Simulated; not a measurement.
# The hydrogen on a lattice site H_O in Al2O3 (R-3c) at charge +2

Aim: the structure, spin and electronic states of H_O in Al2O3 (R-3c) with charge +2. The model is a cell of 80 host atoms with 1 O taken out and 1 H put in.

Calculated with an electronic-structure code; plane-wave PAW DFT, PBEsol; relaxation and single points of a defect supercell at fixed charge in a uniform background.

**1. The structure**

The cell holds 80 atoms: 32 Al, 47 O and 1 H. Its edges and angles: a = 10.278 Å, b = 10.278 Å, c = 10.278 Å, α = 55.3°, β = 55.3°, γ = 55.3°. It derives from Al2O3 (space group R-3c). Nearest the centre at fractional (0.625, 0.278, 0.472): H49 at 0.00 Å, Al2 at 1.86 Å, Al41 at 1.86 Å, Al53 at 1.97 Å, Al54 at 1.97 Å, O16 at 2.53 Å, O80 at 2.53 Å, O58 at 2.62 Å. The cell carries charge +2.

Known beforehand: the electronic dielectric constant, (3.29, 3.29, 3.26), and the static one, (9.66, 9.66, 11.75), from a response run on this crystal (DFPT, PBEsol) at that run's own cell.

The cell's shortest repeat is 9.5 Å.

The total moment is held at 1 μB.

**2. Relaxation, PBEsol**

Each atom starts 0.05 Å or so off its site in a random direction: a symmetric start keeps its symmetry, and would miss off-centre moves and Jahn–Teller distortions. Forces are taken at one point at (¼, ¼, ¼). The cell holds 2 electrons fewer than the neutral one, with a uniform background that keeps it neutral on the whole. The electron count is odd, so at least one spin is unpaired; this run locks the moment at 1 μB.

Input file qp2_M1.relax/input.yaml:

```yaml
crystal:
  lattice:
    - [4.77330533, 2.75586912, 8.67524507]
    - [-4.77330533, 2.75586912, 8.67524507]
    - [0.0, -5.51173823, 8.67524507]
  atoms:
    - { symbol: Al, position: [0.3239766, 0.3239766, 0.3239766] }
    - { symbol: Al, position: [0.4260234, 0.4260234, 0.4260234] }
    - { symbol: Al, position: [0.0739766, 0.0739766, 0.0739766] }
    - { symbol: Al, position: [0.1760234, 0.1760234, 0.1760234] }
    - { symbol: O, position: [0.22208415, 0.02791585, 0.375] }
    - { symbol: O, position: [0.47208415, 0.125, 0.27791585] }
    - { symbol: O, position: [0.02791585, 0.375, 0.22208415] }
    - { symbol: O, position: [0.375, 0.22208415, 0.02791585] }
    - { symbol: O, position: [0.125, 0.27791585, 0.47208415] }
    - { symbol: O, position: [0.27791585, 0.47208415, 0.125] }
    - { symbol: Al, position: [0.3239766, 0.3239766, 0.8239766] }
    - { symbol: Al, position: [0.4260234, 0.4260234, 0.9260234] }
    - { symbol: Al, position: [0.0739766, 0.0739766, 0.5739766] }
    - { symbol: Al, position: [0.1760234, 0.1760234, 0.6760234] }
    - { symbol: O, position: [0.22208415, 0.02791585, 0.875] }
    - { symbol: O, position: [0.47208415, 0.125, 0.77791585] }
    - { symbol: O, position: [0.02791585, 0.375, 0.72208415] }
    - { symbol: O, position: [0.375, 0.22208415, 0.52791585] }
    - { symbol: O, position: [0.125, 0.27791585, 0.97208415] }
    - { symbol: O, position: [0.27791585, 0.47208415, 0.625] }
    - { symbol: Al, position: [0.3239766, 0.8239766, 0.3239766] }
    - { symbol: Al, position: [0.4260234, 0.9260234, 0.4260234] }
    - { symbol: Al, position: [0.0739766, 0.5739766, 0.0739766] }
    - { symbol: Al, position: [0.1760234, 0.6760234, 0.1760234] }
    - { symbol: O, position: [0.22208415, 0.52791585, 0.375] }
    - { symbol: O, position: [0.47208415, 0.625, 0.27791585] }
    - { symbol: O, position: [0.02791585, 0.875, 0.22208415] }
    - { symbol: O, position: [0.375, 0.72208415, 0.02791585] }
    - { symbol: O, position: [0.125, 0.77791585, 0.47208415] }
    - { symbol: O, position: [0.27791585, 0.97208415, 0.125] }
    - { symbol: Al, position: [0.3239766, 0.8239766, 0.8239766] }
    - { symbol: Al, position: [0.4260234, 0.9260234, 0.9260234] }
    - { symbol: Al, position: [0.0739766, 0.5739766, 0.5739766] }
    - { symbol: Al, position: [0.1760234, 0.6760234, 0.6760234] }
    - { symbol: O, position: [0.22208415, 0.52791585, 0.875] }
    - { symbol: O, position: [0.47208415, 0.625, 0.77791585] }
    - { symbol: O, position: [0.02791585, 0.875, 0.72208415] }
    - { symbol: O, position: [0.375, 0.72208415, 0.52791585] }
    - { symbol: O, position: [0.125, 0.77791585, 0.97208415] }
    - { symbol: O, position: [0.27791585, 0.97208415, 0.625] }
    - { symbol: Al, position: [0.8239766, 0.3239766, 0.3239766] }
    - { symbol: Al, position: [0.9260234, 0.4260234, 0.4260234] }
    - { symbol: Al, position: [0.5739766, 0.0739766, 0.0739766] }
    - { symbol: Al, position: [0.6760234, 0.1760234, 0.1760234] }
    - { symbol: O, position: [0.72208415, 0.02791585, 0.375] }
    - { symbol: O, position: [0.97208415, 0.125, 0.27791585] }
    - { symbol: O, position: [0.52791585, 0.375, 0.22208415] }
    - { symbol: O, position: [0.875, 0.22208415, 0.02791585] }
    - { symbol: H, position: [0.625, 0.27791585, 0.47208415] }
    - { symbol: O, position: [0.77791585, 0.47208415, 0.125] }
    - { symbol: Al, position: [0.8239766, 0.3239766, 0.8239766] }
    - { symbol: Al, position: [0.9260234, 0.4260234, 0.9260234] }
    - { symbol: Al, position: [0.5739766, 0.0739766, 0.5739766] }
    - { symbol: Al, position: [0.6760234, 0.1760234, 0.6760234] }
    - { symbol: O, position: [0.72208415, 0.02791585, 0.875] }
    - { symbol: O, position: [0.97208415, 0.125, 0.77791585] }
    - { symbol: O, position: [0.52791585, 0.375, 0.72208415] }
    - { symbol: O, position: [0.875, 0.22208415, 0.52791585] }
    - { symbol: O, position: [0.625, 0.27791585, 0.97208415] }
    - { symbol: O, position: [0.77791585, 0.47208415, 0.625] }
    - { symbol: Al, position: [0.8239766, 0.8239766, 0.3239766] }
    - { symbol: Al, position: [0.9260234, 0.9260234, 0.4260234] }
    - { symbol: Al, position: [0.5739766, 0.5739766, 0.0739766] }
    - { symbol: Al, position: [0.6760234, 0.6760234, 0.1760234] }
    - { symbol: O, position: [0.72208415, 0.52791585, 0.375] }
    - { symbol: O, position: [0.97208415, 0.625, 0.27791585] }
    - { symbol: O, position: [0.52791585, 0.875, 0.22208415] }
    - { symbol: O, position: [0.875, 0.72208415, 0.02791585] }
    - { symbol: O, position: [0.625, 0.77791585, 0.47208415] }
    - { symbol: O, position: [0.77791585, 0.97208415, 0.125] }
    - { symbol: Al, position: [0.8239766, 0.8239766, 0.8239766] }
    - { symbol: Al, position: [0.9260234, 0.9260234, 0.9260234] }
    - { symbol: Al, position: [0.5739766, 0.5739766, 0.5739766] }
    - { symbol: Al, position: [0.6760234, 0.6760234, 0.6760234] }
    - { symbol: O, position: [0.72208415, 0.52791585, 0.875] }
    - { symbol: O, position: [0.97208415, 0.625, 0.77791585] }
    - { symbol: O, position: [0.52791585, 0.875, 0.72208415] }
    - { symbol: O, position: [0.875, 0.72208415, 0.52791585] }
    - { symbol: O, position: [0.625, 0.77791585, 0.97208415] }
    - { symbol: O, position: [0.77791585, 0.97208415, 0.625] }
  host:
    repeats: [2, 2, 2]
    atoms:
      - { symbol: Al, position: [0.6479532, 0.6479532, 0.6479532] }
      - { symbol: Al, position: [0.8520468, 0.8520468, 0.8520468] }
      # ... 8 more atoms of the perfect host
total_charge: 2
basis:
  ecutwfc: 420
  xc_grid: 2
hamiltonian:
  xc: pbesol
  pseudopotentials: { kind: paw, paw: { folder: soft_1 }, xc_functional: pbe }
kpoints:
  mp_grid: { grid: [1, 1, 1], shift: [0.25, 0.25, 0.25] }
magnetization:
  spin_polarized: true
  initial_magnetization: 1
  spin_locking: { lock_magnetization: hard }
scf:
  occupations: { method: fixed }
  max_iter: 100
output:
  forces: true
  charged_corrections:
    epsilon: [3.29, 3.29, 3.26]
    static_epsilon: [9.66, 9.66, 11.75]
    defect_position: [0.625, 0.277916, 0.472084]
relax:
  f_tol: 0.02
  max_steps: 80
  random_displacement: { amplitude: 0.05, seed: 3380 }
checkpoint:
  write: "../qp2_M1.relax.run"
  compress: false
  write_wavefunctions: true
  write_every: 100000
```

On the command line:

```sh
> dft run input.yaml --threads 4 --pin off --max-ram 7536MiB --backend cpu --events-out ev --progress --plain --runs-dir out
```

Numbers of over 12 decimals in the logs are rounded to 6 here.

Log:

```text
[... repeated set-up lines and file paths are left out, and long positions are rounded to six places ...]
Engine: dft, aarch64-unknown-linux-gnu
Pseudopotentials: kind: paw
Pseudopotential: Al, paw, valence charge 3, recommended cutoff 420 eV (normal), soft_1/Al.paw
Pseudopotential: O, paw, valence charge 6, recommended cutoff 420 eV (normal), soft_1/O.paw
Pseudopotential: H, paw, valence charge 1, recommended cutoff 420 eV (normal), soft_1/H.paw
Functional definition: PBEsol
  exchange = pbesol_x
  correlation = pbesol_c
Crystal: 80 atoms, lattice volume = 684.717 Å³
Basis set: ecut = 420 eV, 13355 PW (Γ), exchange–correlation on 144×144×144 points (8 copies of the dense FFT grid, shifted against one another)
Bands: 269, of which v1, the nominal top of the filled ones, is band 189 counted from 1 (188 counted from 0)
Symmetry: 1 space group operations
k-points: 1
Non-local potential: Al, projectors of the file, l = 0: 2, l = 1: 2, l = 2: 1
Non-local potential: O, projectors of the file, l = 0: 2, l = 1: 2, l = 2: 1
Non-local potential: H, projectors of the file, l = 0: 2, l = 1: 1
PAW form: soft (Blöchl's): semilocal exchange-correlation on the pseudo side does not see the compensation charge
PAW frozen core: Al, regenerated for the run's functional, and the local potential with it (the file was generated under x = pbe(κ = 0.804, μ = 0.219515), c = pbe(β = 0.066725))
PAW frozen core: O, regenerated for the run's functional, and the local potential with it (the file was generated under x = pbe(κ = 0.804, μ = 0.219515), c = pbe(β = 0.066725))
PAW one-centre angular grid: Al, 110 points (default); XC on 64 Gauss nodes
PAW one-centre angular grid: O, 110 points (default); XC on 64 Gauss nodes
PAW one-centre angular grid: H, 110 points (default); XC on 64 Gauss nodes
Initial density: superposition of atomic densities (chi_scale 0.1, normalization cell, long waves kept (reshape's long-wave potential 0.25 eV rms))
Starting moments: Σ|m| = 1 μB on 80 of 80 sites
Initial wavefunctions: pseudopotential atomic-orbital guess
Functional: x = pbesol(κ = 0.804, μ = 0.123457), c = pbesol(β = 0.046)
SCF iter   1: F=—  HF=-43328.255762 eV  |F-HF|=—  |Δ(HF+E_count)|=         —  Δρ=6.39e-2 (↑6.39e-2 ↓6.28e-2)  dr2=1.03e2  dr2_m=1.19e-1  M=1.000 μB ∫|m|=1.006 μB  β_m=0.30  ethr=3.10e-3  ⟨swp⟩=5.0  Hψ=1656  notcnv=0  defer=156
preconditioner: auto → Resta (q_TF=auto, 2.470 Å⁻¹)  ε∞=3.3  [insulator: Δε(μ)=0.038 eV  Ē_g=18.146 eV  n_scr=174 (ndim 8)  ℏωp=27.6 eV  f_vac=0.000  ε∞_Penn≈3.3]
spin=Collinear: Resta preconditioning applied to the charge; magnetization (m = ρ↑ − ρ↓) channel mixes plain (no charge-response kernel on spin).
SCF iter   2: F=—  HF=-43305.435611 eV  |F-HF|=—  |Δ(HF+E_count)|=    2.28e1  Δρ=3.05e-2 (↑3.03e-2 ↓3.05e-2)  dr2=2.55e1  dr2_m=9.90e-2  M=1.000 μB ∫|m|=1.026 μB  β_m=0.43  ethr=3.10e-3  ⟨swp⟩=2.0  Hψ=916  notcnv=0  defer=152
SCF iter   3: F=—  HF=-43299.236475 eV  |F-HF|=—  |Δ(HF+E_count)|=    6.20e0  Δρ=2.25e-2 (↑1.38e-2 ↓2.25e-2)  dr2=6.58e0  dr2_m=3.62e-1  M=1.000 μB ∫|m|=1.100 μB  β_m=0.45  ethr=3.10e-3  ⟨swp⟩=2.5  Hψ=848  notcnv=0  defer=155
SCF iter   4: F=—  HF=-43298.419693 eV  |F-HF|=—  |Δ(HF+E_count)|=   8.17e-1  Δρ=1.18e-2 (↑8.77e-3 ↓1.18e-2)  dr2=1.77e0  dr2_m=7.12e-2  M=1.000 μB ∫|m|=1.083 μB  β_m=0.53  ethr=1.75e-3  ⟨swp⟩=2.5  Hψ=647  notcnv=0  defer=156
SCF iter   5: F=—  HF=-43298.467314 eV  |F-HF|=—  |Δ(HF+E_count)|=   4.76e-2  Δρ=1.80e-2 (↑4.83e-3 ↓1.80e-2)  dr2=4.00e0  dr2_m=3.62e-1  M=1.000 μB ∫|m|=1.137 μB  β_m=0.40  ethr=4.70e-4  ⟨swp⟩=2.5  Hψ=762  notcnv=0  defer=157  recentre
SCF iter   6: F=—  HF=-43298.158587 eV  |F-HF|=—  |Δ(HF+E_count)|=   3.09e-1  Δρ=4.18e-3 (↑1.42e-3 ↓4.18e-3)  dr2=1.88e-1  dr2_m=2.20e-2  M=1.000 μB ∫|m|=1.077 μB  β_m=0.37  ethr=4.70e-4  ⟨swp⟩=2.0  Hψ=578  notcnv=0  defer=157
SCF iter   7: F=—  HF=-43298.146074 eV  |F-HF|=—  |Δ(HF+E_count)|=   1.25e-2  Δρ=2.64e-3 (↑8.42e-4 ↓2.64e-3)  dr2=5.95e-2  dr2_m=1.22e-2  M=1.000 μB ∫|m|=1.079 μB  β_m=0.68  ethr=4.98e-5  ⟨swp⟩=2.0  Hψ=389  notcnv=0  defer=156
SCF iter   8: F=—  HF=-43298.145418 eV  |F-HF|=—  |Δ(HF+E_count)|=   6.56e-4  Δρ=1.11e-3 (↑4.32e-4 ↓1.11e-3)  dr2=1.42e-2  dr2_m=1.56e-3  M=1.000 μB ∫|m|=1.083 μB  β_m=0.66  ethr=1.58e-5  ⟨swp⟩=3.0  Hψ=681  notcnv=0  defer=157
SCF iter   9: F=—  HF=-43298.144344 eV  |F-HF|=—  |Δ(HF+E_count)|=   1.07e-3  Δρ=5.57e-4 (↑2.23e-4 ↓5.57e-4)  dr2=2.84e-3  dr2_m=3.53e-4  M=1.000 μB ∫|m|=1.084 μB  β_m=0.58  ethr=3.77e-6  ⟨swp⟩=2.0  Hψ=653  notcnv=0  defer=157
SCF iter  10: F=—  HF=-43298.144544 eV  |F-HF|=—  |Δ(HF+E_count)|=   2.01e-4  Δρ=3.13e-4 (↑1.04e-4 ↓3.13e-4)  dr2=1.05e-3  dr2_m=1.34e-4  M=1.000 μB ∫|m|=1.084 μB  β_m=0.55  ethr=7.52e-7  ⟨swp⟩=2.5  Hψ=782  notcnv=0  defer=153
SCF iter  11: F=—  HF=-43298.144557 eV  |F-HF|=—  |Δ(HF+E_count)|=   1.21e-5  Δρ=3.71e-4 (↑5.79e-5 ↓3.71e-4)  dr2=1.18e-3  dr2_m=2.02e-4  M=1.000 μB ∫|m|=1.085 μB  β_m=0.52  ethr=2.79e-7  ⟨swp⟩=2.5  Hψ=684  notcnv=0  defer=153
SCF iter  12: F=—  HF=-43298.144525 eV  |F-HF|=—  |Δ(HF+E_count)|=   3.19e-5  Δρ=1.46e-4 (↑4.10e-5 ↓1.46e-4)  dr2=2.38e-4  dr2_m=2.57e-5  M=1.000 μB ∫|m|=1.085 μB  β_m=0.41  ethr=2.79e-7  ⟨swp⟩=1.0  Hψ=462  notcnv=0  defer=152
[...]
relax step   1: F+E_penalty+E_count = -43298.14450748 eV  Δ(F+E_penalty+E_count) = +0.000e0 eV  max|allowed force component| = 2.909e0 eV/Å  Δτ_max = 0.0000 Å  (17 SCF iters, dr2 threshold 1.00e-5 eV, accepted)
[...]
relax step   2: F+E_penalty+E_count = -43299.93834758 eV  Δ(F+E_penalty+E_count) = -1.794e0 eV  max|allowed force component| = 1.391e0 eV/Å  Δτ_max = 0.0910 Å  (10 SCF iters, dr2 threshold 1.00e-4 eV, accepted)
relax step   3: F+E_penalty+E_count = -43300.76485814 eV  Δ(F+E_penalty+E_count) = -8.265e-1 eV  max|allowed force component| = 1.912e-1 eV/Å  Δτ_max = 0.0728 Å  (10 SCF iters, dr2 threshold 1.00e-4 eV, accepted)
relax step   4: F+E_penalty+E_count = -43300.78432967 eV  Δ(F+E_penalty+E_count) = -1.947e-2 eV  max|allowed force component| = 6.324e-2 eV/Å  Δτ_max = 0.0163 Å  (8 SCF iters, dr2 threshold 2.28e-6 eV, accepted)
relax step   5: F+E_penalty+E_count = -43300.78247723 eV  Δ(F+E_penalty+E_count) = +1.852e-3 eV  max|allowed force component| = 1.214e-1 eV/Å  Δτ_max = 0.0353 Å  (9 SCF iters, rejected (line search))
relax step   6: F+E_penalty+E_count = -43300.78660912 eV  Δ(F+E_penalty+E_count) = -2.279e-3 eV  max|allowed force component| = 4.080e-2 eV/Å  Δτ_max = 0.0147 Å  (9 SCF iters, accepted)
[...]
relax step   7: F+E_penalty+E_count = -43300.78723793 eV  Δ(F+E_penalty+E_count) = -6.288e-4 eV  max|allowed force component| = 6.885e-3 eV/Å  Δτ_max = 0.0030 Å  (9 SCF iters, accepted)
NSCF: frozen V_eff on 1 k-points
the band table was solved once a step of the walk had ended and its energy, with any forces and stress, was formed, with the checks that follow a solve (2814 applications of the Hamiltonian). They found nothing against the state; [...]
SCF converged after 9 iterations
Stability checked in part: among states of this total moment the steps that led to this state did not find it unstable. No probe was made; neither looks for a lower state of another moment (fixed_total_moment; see scf.lower_state_search)
Magnetization: 1.0000 μB (189.0000 up, 188.0000 down)
Absolute magnetization: 1.1085 μB (∫|ρ↑−ρ↓|, with the PAW one-centre terms)
Spin contamination: 0.0003 ħ² per cell (⟨S²⟩ above its minimum at these occupations)
Per-site moments (μB) at R_I (Å): [(-0.000190114, 0.762025), (-7.01110742227801e-5, 0.759855), (-0.000141663, 0.766425), [... 77 left out ...]
Free energy (F): -43300.787238 eV
Harris-Foulkes:  -43300.787238 eV  (|F-HF|=3.64e-11)
Internal energy: -43300.787238 eV  (E = F + TS)
E sigma→0 (E₀):  -43300.787238 eV
Fermi energy:    7.317417 (↑ 7.294540, ↓ 7.317417) eV
--- Per-component energies (eV) ---
  E_band       = 400.028575
  E_kinetic    = 8895.093434
  E_local      = -15660.441833  (includes V_loc(G=0)·N_el)
  E_nonlocal   = 2768.923066
  E_hartree    = 5938.602366
  E_xc         = -4594.758852
  E_vxc        = -5304.801379  (∫ρ·V_xc dr)
  E_paw        = -22016.523605  (= ΣΔE_a)
  E_vpaw       = -2175.985565  (= ΣTr[D̂ρ^β])
  E_aug_tail   = 0.036173  (compensation charges beyond the density's cutoff)
  E_ewald      = -18633.988968
  E_core_change = 2.270982  (= ΣΔE_core)
  E_smearing   = -0.000000  (= −TS)
  E_closure    = -0.000000  (closes the sum)
  E_deformation_potential = 36.919099  (in the stress; not in F)
  Σ components = -43300.787238   (vs F -43300.787238, Δ=0.00e0)
--- Forces (eV/Å), atoms counted from 1 ---
  atom   1  Al    -0.00628082    -0.00018043    -0.00266970
  atom   2  Al    -0.00198139    -0.00374890     0.00209207
  [... 13 atoms left out ...]
  atom  16  O     -0.00176665     0.00095378    -0.00007900
  [... 1 atom left out ...]
  atom  18  O      0.00405624    -0.00161179     0.00167321
  [... 22 atoms left out ...]
  atom  41  Al     0.00184755     0.00194557     0.00104741
  [... 3 atoms left out ...]
  atom  45  O     -0.00036480     0.00130143    -0.00271120
  [... 3 atoms left out ...]
  atom  49  H      0.00087697    -0.00412497    -0.00087644
  [... 3 atoms left out ...]
  atom  53  Al     0.00024489     0.00219652     0.00133913
  atom  54  Al     0.00253454     0.00207397     0.00020305
  [... 3 atoms left out ...]
  atom  58  O     -0.00167892     0.00153611     0.00095181
  [... 21 atoms left out ...]
  atom  80  O     -0.00171778    -0.00174453     0.00082909
  max |Σ_I F_I| component: 2.27e-6 eV/Å
--- Charged-cell corrections in eV (Makov–Payne, q = +2.000 e, ε = [9.660, 9.660, 11.750]) ---
  F (periodic)     = -43300.787238  (uncorrected; the corrections below are reported, never added to it)
  E_corr1          = +0.915199  (monopole, q²α_M/2ε̄L, of the cell on which ε is isotropic)
  F Makov-Payne    = -43299.872039  (F + E_corr1; no measured alignment; for a localised charge, not one spread in a band: unchecked)
  no potential alignment in this run, which stands beside a crystal: run the host's input off dft write-host-input, and read the two finished runs by dft place-levels (neither reads a slab, a wire or a sheet, whose cell leaves a vacuum)
--- Band table (eV) ---
  k-point 0 ↑: bands = ["-11.6345", "-11.1248", "-10.7265", "-10.6749", [... 261 left out ...] "20.3244", "20.3999", "20.4436", "20.5775"]
  k-point 0 ↓: bands = ["-11.6080", "-11.0983", "-10.6994", "-10.6480", [... 261 left out ...] "20.3335", "20.4075", "20.4541", "20.5862"]
--- Relaxed structure (7 steps of the walk, 6 accepted, 0 SCFs on fresh bases) ---
  F+E_penalty+E_count = -43300.78723793 eV   max|allowed force component| = 6.885e-3 eV/Å
  atoms:
    - { symbol: Al, position: [0.323397, 0.322654, 0.322593] }
    - { symbol: Al, position: [0.416279, 0.432725, 0.421893] }
    [... 13 atoms left out ...]
    - { symbol: O, position: [0.476613, 0.127353, 0.769755] }
    [... 1 atom left out ...]
    - { symbol: O, position: [0.378161, 0.222898, 0.526485] }
    [... 22 atoms left out ...]
    - { symbol: Al, position: [0.834164, 0.327288, 0.316871] }
    [... 3 atoms left out ...]
    - { symbol: O, position: [0.719581, 0.032969, 0.376088] }
    [... 3 atoms left out ...]
    - { symbol: H, position: [0.625360, 0.288681, 0.460544] }
    [... 3 atoms left out ...]
    - { symbol: Al, position: [0.570662, 0.063745, 0.579643] }
    - { symbol: Al, position: [0.679874, 0.169664, 0.685637] }
    [... 3 atoms left out ...]
    - { symbol: O, position: [0.872203, 0.222837, 0.526636] }
    [... 21 atoms left out ...]
    - { symbol: O, position: [0.774064, 0.979433, 0.622009] }
```

Elapsed: 3 min, on 4 threads of Arm Neoverse V1, shared host; peak memory 2.2 GiB.

The steps of the relaxation:

```
step  energy less that of the first step (eV)  largest force component (eV/Å)
   1                                   0.0000                          2.9087
   2                                  -1.7938                          1.3915
   3                                  -2.6204                          0.1912
   4                                  -2.6398                          0.0632
   5                                  -2.6380                          0.1214
   6                                  -2.6421                          0.0408
   7                                  -2.6427                          0.0069
```

Relaxation step 5 was tried and not accepted.

The atoms that moved most (Å, from the sites as typed, ahead of the random displacement, the mean shift of all atoms taken out):

```
atom      dx      dy      dz  length
 H49  -0.052   0.092   0.000   0.105
Al54   0.046  -0.063   0.065   0.101
Al53   0.031  -0.071  -0.065   0.101
 Al2  -0.081   0.012  -0.059   0.101
Al41   0.030   0.074   0.059   0.099
 O16   0.008   0.061  -0.008   0.062
 O80  -0.056   0.023   0.008   0.061
 O45  -0.039  -0.002   0.035   0.052
```

The largest force component ends at 0.0069 eV/Å, within the tolerance of 0.02 eV/Å. The energy fell by 2.64 eV, counted from the randomly displaced start.

Neighbours of H49 at the end:

| atom | distance (Å) |
| --- | --- |
| Al41 | 1.908 |
| Al2 | 1.911 |
| Al53 | 2.153 |
| Al54 | 2.154 |
| O16 | 2.560 |
| O80 | 2.560 |
| O58 | 2.615 |
| O18 | 2.616 |
| O65 | 2.652 |
| O47 | 2.652 |

[end of part 1 of 2]

[Logs are printed without paths, hosts, clocks, repeated set-up lines and the standing remarks that a program may print on its own settings, such as how far it seeks lower states.]

[Hosts, paths, dates, database ids (printed as entryN), source tags and the programs' standing remarks are cut or masked in the printed files.]

[A defect's name tells the site on which it was built; relaxed atoms can leave that site.]

[For some hosts the program warned that the k-mesh of the response run may be too coarse for force constants and the static dielectric constant; such warnings are not shown here.]
